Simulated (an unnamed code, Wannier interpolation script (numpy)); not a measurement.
## Strain and the Hall conductivities of AgAu

How sensitive is the Hall response of AgAu to the lattice?

Calculated with the unnamed code; PBE, plane waves, spinors with spin–orbit coupling; Wannier interpolation.

## Step 1: The starting structure

The structure is hexagonal, space group P-6m2 (No. 187). The conventional cell has a = 2.935 Å, b = 2.935 Å, c = 4.697 Å, α = 90.00°, β = 90.00°, γ = 120.00°. Nearest to Ag lie 6 Au at 2.90 Å and 6 Ag at 2.94 Å. Nearest to Au lie 6 Ag at 2.90 Å and 6 Au at 2.94 Å. Farther neighbours are not listed.

Coordinates:

```cif
data_structure
_symmetry_space_group_name_H-M 'P-6m2'
_symmetry_Int_Tables_number 187
_cell_length_a 2.9352
_cell_length_b 2.9352
_cell_length_c 4.6969
_cell_angle_alpha 90.000
_cell_angle_beta 90.000
_cell_angle_gamma 120.000
_cell_volume 35.04
loop_
_atom_site_label
_atom_site_type_symbol
_atom_site_symmetry_multiplicity
_atom_site_Wyckoff_symbol
_atom_site_fract_x
_atom_site_fract_y
_atom_site_fract_z
_atom_site_occupancy
Ag1 Ag 1 b 0.00000 0.00000 0.50000 1
Au1 Au 1 e 0.66667 0.33333 0.00000 1
```

The cell is taken from the Materials Project. The cell comes from a database of computed structures and need not be a phase that has been made.

## Step 2: Self-consistent run, the unnamed code

Without spin–orbit coupling the spin Hall conductivity of a non-magnetic crystal vanishes, so the run uses two-component states. It also sets the energy scale for the windows of the Wannier step. A path through the zone is solved too, as a test for the model.

input.yaml reads:

```yaml
crystal:
  lattice:
    - [2.9351665953, 0.0, 0.0]
    - [-1.4675832977, 2.5419288359, 0.0]
    - [0.0, 0.0, 4.69690505]
  atoms:
    - { symbol: Ag, position: [0.0, 0.0, 0.5] }
    - { symbol: Au, position: [0.66666667, 0.33333333, 0.0] }
kpoints:
  mp_grid: { grid: [8, 8, 5] }
  band_path:
    path:
      - [0.0, 0.0, 0.0]
      - [0.5, 0.0, 0.0]
      - [0.3333333333, 0.3333333333, 0.0]
      - [0.0, 0.0, 0.0]
      - [0.0, 0.0, 0.5]
      - [0.5, 0.0, 0.5]
    npoints: 15
scf:
  occupations: { method: fermi_dirac, width: 0.05 }
  n_extra_bands: 16
  max_iter: 120
hamiltonian:
  xc: pbe
magnetization:
  noncollinear: true
  spin_orbit: true
output:
  write_bands: true
  eigenvalues: true
checkpoint:
  write: ck
```

Started as:

```sh
$ dft run input.yaml --threads 4 --pin off --max-ram 9216MiB --backend cpu --events-out ev --progress --plain --runs-dir out
```

Numbers of over 12 decimals in the logs are rounded to 6 here.

The program printed:

```text
scf.n_extra_bands = 16 over 38 filled bands (N_el = 38.0): the run solves 54 bands
Engine: dft, x86_64-unknown-linux-gnu
Pseudopotentials: kind: paw_fr
Pseudopotential: Ag, paw_fr, valence charge 19, recommended cutoff 420 eV (normal), Ag.paw#standard-fr
Pseudopotential: Au, paw_fr, valence charge 19, recommended cutoff 420 eV (normal), Au.paw#standard-fr
Functional definition: PBE
[...]
k-point 0: bands = [... 34 lower, 15.5707, 15.5707, 16.1990, 16.1990, 17.8188, 17.8188, 21.8738, 21.8738, ... 12 higher]
  k-point 1: bands = [... 34 lower, 15.4997, 15.4997, 16.1069, 16.2139, 16.3390, 16.3390, 24.0130, 24.0130, ... 12 higher]
  k-point 2: bands = [... 34 lower, 15.2123, 15.2123, 15.6283, 15.6283, 16.0243, 16.1097, 27.6931, 27.6931, ... 12 higher]
  k-point 29: bands = [... 34 lower, 16.0256, 16.1358, 20.7617, 20.8512, 21.3483, 21.6091, 22.3568, 22.6390, ... 12 higher]
[key lines of the parts left out:]
SCF converged after 10 iterations
Magnetization: |M| = 0.0000 μB,  M = (+0.0000, +0.0000, +0.0000) μB
Free energy (F): -20779.725574 eV
Fermi energy:    18.259364 eV
```

Run time: 4.5 s. Hardware: 4 threads of AMD EPYC 9R14 (Zen 4), shared host; peak memory 0.58 GiB.

Read from the output:

| Property | Result |
| --- | --- |
| Fermi energy | 18.26 eV |

The run, held to time reversal, converged; its Fermi energy lies at 18.26 eV on this program's zero.

## Step 3: The Wannier set

Hall sums need up to millions of k-points, far too many to solve directly. Wannier functions carry the Hamiltonian from a coarse mesh to any point. States in the frozen window are kept exactly on the mesh, and the wide outer window gives the s and p orbitals states to project on.

Trial orbitals: Ag 5s, Ag 5p, Ag 4d, Au 6s, Au 6p and Au 5d (36 spinor functions). The windows are counted from the Fermi energy of the run before: outer to 36.9 eV above it, frozen to 3.0 eV.

input.yaml, the sections that differ from step 2:

```yaml
kpoints:
  mp_grid: { grid: [8, 8, 5] }
checkpoint:
  read: ck
output:
  wannier:
    kmesh: [5, 5, 3]
    projections:
      - { species: Ag, l: s, shell: 5 }
      - { species: Ag, l: p, shell: 5 }
      - { species: Ag, l: d, shell: 4 }
      - { species: Au, l: s, shell: 6 }
      - { species: Au, l: p, shell: 6 }
      - { species: Au, l: d, shell: 5 }
    seedname: w
    disentanglement: { window: [9.44, 55.14], frozen_window: [9.44, 21.26] }
# crystal, scf, hamiltonian, magnetization: as in step 2
```

The program printed:

```text
Ag: the file doesn't list 5p, so it is added from the neutral free atom; the dataset's partial waves leave at most 1.1e-2 of an orbital's norm unspanned inside its sphere
Au: the file doesn't list 6p, so it is added from the neutral free atom; the dataset's partial waves leave at most 1.8e-2 of an orbital's norm unspanned inside its sphere
[...]
Crystal: 2 atoms, lattice volume = 35.044 Å³
[...]
k-point 0: bands = [... 34 lower, 15.5707, 15.5707, 16.1990, 16.1990, 17.8188, 17.8188, 21.8738, 21.8738, ... 12 higher]
  k-point 1: bands = [... 34 lower, 15.4997, 15.4997, 16.1069, 16.2138, 16.3390, 16.3390, 24.0130, 24.0130, ... 12 higher]
  k-point 2: bands = [... 34 lower, 15.2123, 15.2123, 15.6283, 15.6283, 16.0242, 16.1097, 27.6931, 27.6931, ... 12 higher]
  k-point 29: bands = [... 34 lower, 16.0256, 16.1358, 20.7617, 20.8512, 21.3483, 21.6091, 22.3568, 22.6390, ... 12 higher]
[key lines of the parts left out:]
SCF converged after 3 iterations
Magnetization: |M| = 0.0000 μB,  M = (+0.0000, +0.0000, +0.0000) μB
Free energy (F): -20779.725574 eV
Fermi energy:    18.259359 eV
```

The job ended after 11 s (4 threads; peak memory 0.81 GiB; 34 s of CPU time).

The run wrote the overlaps, projections and energies for the next step.

## Step 4: Interpolation on dense meshes

The spin Berry curvature peaks sharply where spin–orbit coupling splits states near the Fermi energy, so the sum is repeated on finer meshes, and a temperature smooths the occupation step.

A script picks the subspace from the projections, lowers the spread by a short descent, and takes spin and orbital operators from the orthonormalised projections. Pairs of states closer than 0.02 eV are damped in the spin and orbital sums (the key broadening serves the optics alone). Meshes are rounded to multiples of the Wannier mesh, and the results are averaged over the point group, which imposes its zeros and equalities. The tops of the windows are set anew from the energies on the Wannier mesh. The key l_leaves_out drops the listed p shells from the orbital operator. 

berry.in reads:

```
seed = w
model = projections
fermi_energy = 18.25936
temperature = 300
threads = 4
electrons = 22
meshes = 25 25 15  55 55 33  80 80 48
reduce_mesh = true
outer_window = 9.44 54.37
frozen_window = 9.44 21.26
subspace_iterations = 15
spread_steps = 150
start = atomic
l_leaves_out = 2 5  # p shells of the metals
broadening = 0.2
plane = -0.0 -0.5 -0.5  0 1 0  0 0 1
plane_points = 61
node_window = 0.2
node_mesh = 14
bands_file = bands.tsv
path = 0 0 0  0.5 -0 0  0.33333333 0.33333333 0  0 0 0  0 0 0.5  0.5 -0 0.5
check_window = 1.5
```

Started as:

```sh
$ python berry.py berry.in
```

The program printed:

```text
Wannier interpolation of Berry-phase quantities

 bands 86, functions 36, k-points 75 (5 5 3), neighbours 8
 states in the outer window: 64 to 68; frozen: 22 to 24
 subspace: Omega_I = 27.0468 A^2 after 15 iterations; least singular value of the projections 9.06e-02; spread descent 150 steps; share on the trial orbitals 0.9913
 total spread 34.9119 A^2
   n      centre (A)                     spread (A^2)
   1   -0.3063   -0.5090    2.5646     1.0502
   2   -0.2638   -0.4960    2.0856     1.0383
   3   -0.0397   -0.3286    1.8765     1.0463
   4   -0.0792   -0.3409    2.8093     1.0403
   5    0.6256   -0.3164    2.4660     1.0916
   6    0.6391   -0.3060    2.2376     1.1071
[...]
sums are averaged over 24 operations of the point group (12 with time reversal)
 Fermi level of the model for 22 electrons at 300 K: 18.2863 eV (+27 meV from the typed one)

 bands on the path within 1.5 eV of the Fermi level: miss against the run's own, r.m.s. 57.0 meV, largest 165 meV (193 levels)
 model ready after 16 s

 anomalous Hall conductivity at the Fermi level (S/cm)
   mesh            T = 0: yz          zx          xy    |  T: yz          zx          xy       seconds   points summed
   25   25   15          0.0         0.0         0.0  |         0.0         0.0         0.0       4.5      9375
   55   55   33          0.0         0.0         0.0  |         0.0         0.0         0.0       3.4      7200
   80   80   48          0.0         0.0         0.0  |         0.0         0.0         0.0       9.3     20250
 mesh 25 25 15: spin Hall z:xy x:yz y:zx     276.7     408.9     235.1; orbital     -14.6    -195.7     -78.5; Nernst   0.000   0.000   0.000
 mesh 55 55 33: spin Hall z:xy x:yz y:zx     288.3     527.4     205.7; orbital     -12.1    -175.8     -79.8; Nernst   0.000   0.000   0.000
 mesh 80 80 48: spin Hall z:xy x:yz y:zx     288.6     494.3     210.5; orbital     -12.5    -182.1     -79.2; Nernst   0.000   0.000   0.000
 largest part removed by the averaging on the shifted mesh 25 25 15 (noise of model and mesh): ahc 4, shc 94, ohc 4

 at the Fermi level, T = 300 K: states below 21.999, density of states 0.603 /eV a cell
[...]
plasma energies xx yy zz (eV):    8.427    8.427    7.983
[...]
spin Hall conductivity ((hbar/e) S/cm); rows current, columns field
   x         0.0        0.0        0.0
             0.0        0.0      494.3
             0.0     -210.5        0.0
   y         0.0        0.0     -494.3
             0.0        0.0        0.0
           210.5        0.0        0.0
   z         0.0      288.6        0.0
          -288.6        0.0        0.0
             0.0        0.0        0.0
 orbital (atom-centred) Hall conductivity ((hbar/e) S/cm); rows current, columns field
   x         0.0        0.0        0.0
             0.0        0.0     -182.1
             0.0       79.2        0.0
   y         0.0        0.0      182.1
             0.0        0.0        0.0
           -79.2        0.0        0.0
   z         0.0      -12.5        0.0
            12.5        0.0        0.0
             0.0        0.0        0.0
[...]
curvature map on 61 x 61 points: largest |Omega| x y z (A^2)       11.6        0.8        0.7

 touching points of neighbouring bands within 0.2 eV: 3 found (1 s; the search isn't exhaustive)
    k (fractional)              lower band  E-EF (eV)  Chern number
  -0.4273   0.2246   0.4515       23       0.117 line or unresolved
   0.2121   0.2112   0.4342       23       0.176 line or unresolved
  -0.0684   0.4396   0.4989       23       0.106 line or unresolved

 done after 37 s
```

Elapsed: 38 s, on 4 threads; peak memory 0.41 GiB; 95 s of CPU time.

The model misses the run's bands near the Fermi energy by more than 50 meV r.m.s. or 400 meV, so its sums are not taken as properties.

This step gave:

* least singular value of the projections: 0.09060
* miss along the path near the Fermi energy, r.m.s.: 0.05700 eV
* miss along the path near the Fermi energy, largest: 0.1647 eV

## Step 5: Self-consistent run, the unnamed code

The cell is changed (volume strain +0.060, counted from the unstrained cell), and the chain is run anew.

The cell differs from the one that the last finished run ended in (a 2.935 → 2.993 Å, b 2.935 → 2.993 Å, c 4.697 → 4.789 Å).

input.yaml, the sections that differ from step 3:

```yaml
crystal:
  lattice:
    - [2.9927335, 0.0, 0.0]
    - [-1.49636675, 2.59178323, 0.0]
    - [0.0, 0.0, 4.78902461]
  atoms:
    - { symbol: Ag, position: [0.0, 0.0, 0.5] }
    - { symbol: Au, position: [0.66666667, 0.33333333, 0.0] }
kpoints:
  mp_grid: { grid: [8, 8, 5] }
  band_path:
    path:
      - [0.0, 0.0, 0.0]
      - [0.5000000006, -7.0e-10, 0.0]
      - [0.3333333337, 0.3333333322, 0.0]
      - [0.0, 0.0, 0.0]
      - [0.0, 0.0, 0.5]
      - [0.5000000006, -7.0e-10, 0.5]
    npoints: 15
output:
  write_bands: true
  eigenvalues: true
checkpoint:
  write: ck
# scf, hamiltonian, magnetization: as in step 3
```

Started as:

```sh
$ dft run input.yaml --threads 4 --pin off --max-ram 9216MiB --backend cpu --events-out ev --progress --plain --runs-dir out
```

The program printed:

```text
[...]
Crystal: 2 atoms, lattice volume = 37.146 Å³
Basis set: ecut = 420 eV, 713 PW (Γ)
Bands: 54, of which v1, the nominal top of the filled ones, is band 38 counted from 1 (37 counted from 0)
Symmetry: 12 space group operations + 12 with time reversal
[...]
k-points: 30 of 320 (time reversal used)
Projection manifold: j_resolved (fully-relativistic pseudo-atomic orbitals)
[...]
k-point 0: bands = [... 34 lower, 14.2563, 14.2563, 14.8794, 14.8794, 16.6355, 16.6355, 20.1838, 20.1838, ... 12 higher]
  k-point 1: bands = [... 34 lower, 14.1990, 14.1990, 14.7961, 14.8935, 15.1348, 15.1348, 22.3194, 22.3194, ... 12 higher]
  k-point 2: bands = [... 34 lower, 13.9651, 13.9651, 14.3434, 14.3434, 14.7281, 14.8035, 25.9175, 25.9175, ... 12 higher]
  k-point 29: bands = [... 34 lower, 14.7013, 14.8028, 19.2425, 19.3326, 19.8474, 20.1195, 20.7347, 21.0143, ... 12 higher]
[key lines of the parts left out:]
SCF converged after 10 iterations
Magnetization: |M| = 0.0000 μB,  M = (+0.0000, +0.0000, +0.0000) μB
Free energy (F): -20779.710980 eV
Fermi energy:    16.922179 eV
```

It took 4.8 s on 4 threads; peak memory 0.59 GiB.

Numbers from this step:

| Item | Value |
| --- | --- |
| Fermi energy | 16.92 eV |

The run, held to time reversal, converged; its Fermi energy lies at 16.92 eV on this program's zero.

## Step 6: Overlaps and projections

The Wannier step is made anew for this run.

Trial orbitals: Ag 5s, Ag 5p, Ag 4d, Au 6s, Au 6p and Au 5d (36 spinor functions). The windows are counted from the Fermi energy of the run before: outer to 35.5 eV above it, frozen to 3.0 eV.

input.yaml, the sections that differ from step 5:

```yaml
kpoints:
  mp_grid: { grid: [8, 8, 5] }
checkpoint:
  read: ck
output:
  wannier:
    kmesh: [5, 5, 3]
    projections:
      - { species: Ag, l: s, shell: 5 }
      - { species: Ag, l: p, shell: 5 }
      - { species: Ag, l: d, shell: 4 }
      - { species: Au, l: s, shell: 6 }
      - { species: Au, l: p, shell: 6 }
      - { species: Au, l: d, shell: 5 }
    seedname: w
    disentanglement:
      window: [8.56, 52.4]
      frozen_window: [8.56, 19.92]
      conv_tol: 1.0e-07
      mix: 0.5
    minimise: true
    conv_tol: 1.0e-05
    max_iter: 1500
    write_tb: true
# crystal, scf, hamiltonian, magnetization: as in step 5
```

The program printed:

```text
[...]
Crystal: 2 atoms, lattice volume = 37.146 Å³
Basis set: ecut = 420 eV, 713 PW (Γ)
Bands: 54, of which v1, the nominal top of the filled ones, is band 38 counted from 1 (37 counted from 0)
Symmetry: 12 space group operations + 12 with time reversal
[...]
k-points: 30 of 320 (time reversal used)
Projection manifold: j_resolved (fully-relativistic pseudo-atomic orbitals)
[...]
WARN: <dir> 716 periodic images of 700 elements of H(R) lie 4.88e-4 to 1.95e-3 Å beyond their element's nearest image, near the 9.77e-4 Å window within which an element is shared among its images; whether they share it moves the interpolated H(k) by 2.1e-2 eV (Frobenius norm, root mean square over the Brillouin zone); at the model's own mesh points H(k) does not change
[key lines of the parts left out:]
SCF converged after 3 iterations
Magnetization: |M| = 0.0000 μB,  M = (+0.0000, +0.0000, +0.0000) μB
Free energy (F): -20779.710980 eV
Fermi energy:    16.922168 eV
```

Elapsed: 18 s, on 4 threads; peak memory 0.83 GiB.

Read from the output:

| Item | Value |
| --- | --- |
| gauge-invariant spread | 27.27 Å² |
| total spread | 34.93 Å² |
| line searches of the spread | 108 |
| subspace iterations | 95 |
| mean miss of frozen states between mesh points | 0.005011 eV |

## Step 7: Sums over the zone

The script again builds its own model from the overlaps and sums it.

berry.in reads:

```
seed = w
model = projections
fermi_energy = 16.92218
temperature = 300
threads = 4
electrons = 22
meshes = 25 25 15  50 50 30  80 80 48
reduce_mesh = true
outer_window = 8.56 51.96
frozen_window = 8.56 19.92
subspace_iterations = 15
spread_steps = 150
start = atomic
broadening = 0.2
plane = -0.5 -0.0 -0.5  1 0 0  0 0 1
plane_points = 61
node_window = 0.2
node_mesh = 14
bands_file = bands.tsv
path = 0 0 0  0.5 -7e-10 0  0.33333333 0.33333333 0  0 0 0  0 0 0.5  0.5 -7e-10 0.5
check_window = 1.5
```

Started as:

```sh
$ python berry.py berry.in
```

The program printed:

```text
Wannier interpolation of Berry-phase quantities

 bands 86, functions 36, k-points 75 (5 5 3), neighbours 8
 states in the outer window: 64 to 69; frozen: 22 to 24
 subspace: Omega_I = 27.2459 A^2 after 15 iterations; least singular value of the projections 9.74e-02; spread descent 150 steps; share on the trial orbitals 0.9909
 total spread 35.1449 A^2
   n      centre (A)                     spread (A^2)
   1    0.3233   -0.5200    2.1920     1.0575
   2   -0.2736   -0.5040    2.1578     1.0395
   3    0.0297   -0.3217    2.8534     1.0445
   4   -0.0663   -0.3352    2.8629     1.0403
   5   -0.6342   -0.3243    2.2782     1.1075
   6    0.6611   -0.2932    2.2866     1.1078
[...]
sums are averaged over 24 operations of the point group (12 with time reversal)
 Fermi level of the model for 22 electrons at 300 K: 16.9155 eV (-7 meV from the typed one)

 bands on the path within 1.5 eV of the Fermi level: miss against the run's own, r.m.s. 53.5 meV, largest 146 meV (224 levels)
 model ready after 16 s

 anomalous Hall conductivity at the Fermi level (S/cm)
   mesh            T = 0: yz          zx          xy    |  T: yz          zx          xy       seconds   points summed
   25   25   15          0.0         0.0         0.0  |         0.0         0.0         0.0       4.5      9375
   50   50   30          0.0         0.0         0.0  |         0.0         0.0         0.0       3.0      6300
   80   80   48          0.0         0.0         0.0  |         0.0         0.0         0.0       9.4     20250
 mesh 25 25 15: spin Hall z:xy x:yz y:zx     268.9     393.3     191.0; orbital    -961.2    -948.4    -934.6; Nernst   0.000   0.000   0.000
 mesh 50 50 30: spin Hall z:xy x:yz y:zx     294.8     461.4     166.8; orbital    -960.3    -930.2    -944.1; Nernst   0.000   0.000   0.000
 mesh 80 80 48: spin Hall z:xy x:yz y:zx     280.4     503.3     191.2; orbital    -961.1    -913.3    -940.3; Nernst   0.000   0.000   0.000
 largest part removed by the averaging on the shifted mesh 25 25 15 (noise of model and mesh): ahc 1, shc 63, ohc 10

 at the Fermi level, T = 300 K: states below 22.002, density of states 0.634 /eV a cell
[...]
plasma energies xx yy zz (eV):    8.405    8.405    7.798
[...]
spin Hall conductivity ((hbar/e) S/cm); rows current, columns field
   x         0.0        0.0        0.0
             0.0        0.0      503.3
             0.0     -191.2        0.0
   y         0.0        0.0     -503.3
             0.0        0.0        0.0
           191.2        0.0        0.0
   z         0.0      280.4        0.0
          -280.4        0.0        0.0
             0.0        0.0        0.0
 orbital (atom-centred) Hall conductivity ((hbar/e) S/cm); rows current, columns field
   x         0.0        0.0        0.0
             0.0        0.0     -913.3
             0.0      940.3        0.0
   y         0.0        0.0      913.3
             0.0        0.0        0.0
          -940.3        0.0        0.0
   z         0.0     -961.1        0.0
           961.1        0.0        0.0
             0.0        0.0        0.0
[...]
curvature map on 61 x 61 points: largest |Omega| x y z (A^2)       51.7       26.0        9.2

 touching points of neighbouring bands within 0.2 eV: 0 found (1 s; the search isn't exhaustive)
    k (fractional)              lower band  E-EF (eV)  Chern number

 done after 37 s
```

It took 37 s on 4 threads; peak memory 0.39 GiB.

The model misses the run's bands near the Fermi energy by more than 50 meV r.m.s. or 400 meV, so its sums are not taken as properties.

Read from the output:

```yaml
least_singular_value_of_the_projections: 0.09741
miss_along_the_path_near_the_fermi_energy_r_m_s: 0.05351 eV
miss_along_the_path_near_the_fermi_energy_largest: 0.1461 eV
```

(Continued in part 2 of 2.)

[Logs and program files are shortened in this print: banners, set-up blocks, solver, clock and traceback lines can be left out without a mark of their own.]

[Logs are printed without paths, hosts, clocks, repeated set-up lines and the standing remarks that a program may print on its own settings, such as how far it seeks lower states.]

[Hosts, paths, dates, database ids (printed as entryN), source tags and the programs' standing remarks are cut or masked in the printed files.]

[Where a cell is said to come from a database of computed structures, the database is the Materials Project.]

[Lattice constants of own cells that a recipe calls measured were typed without a cited source.]
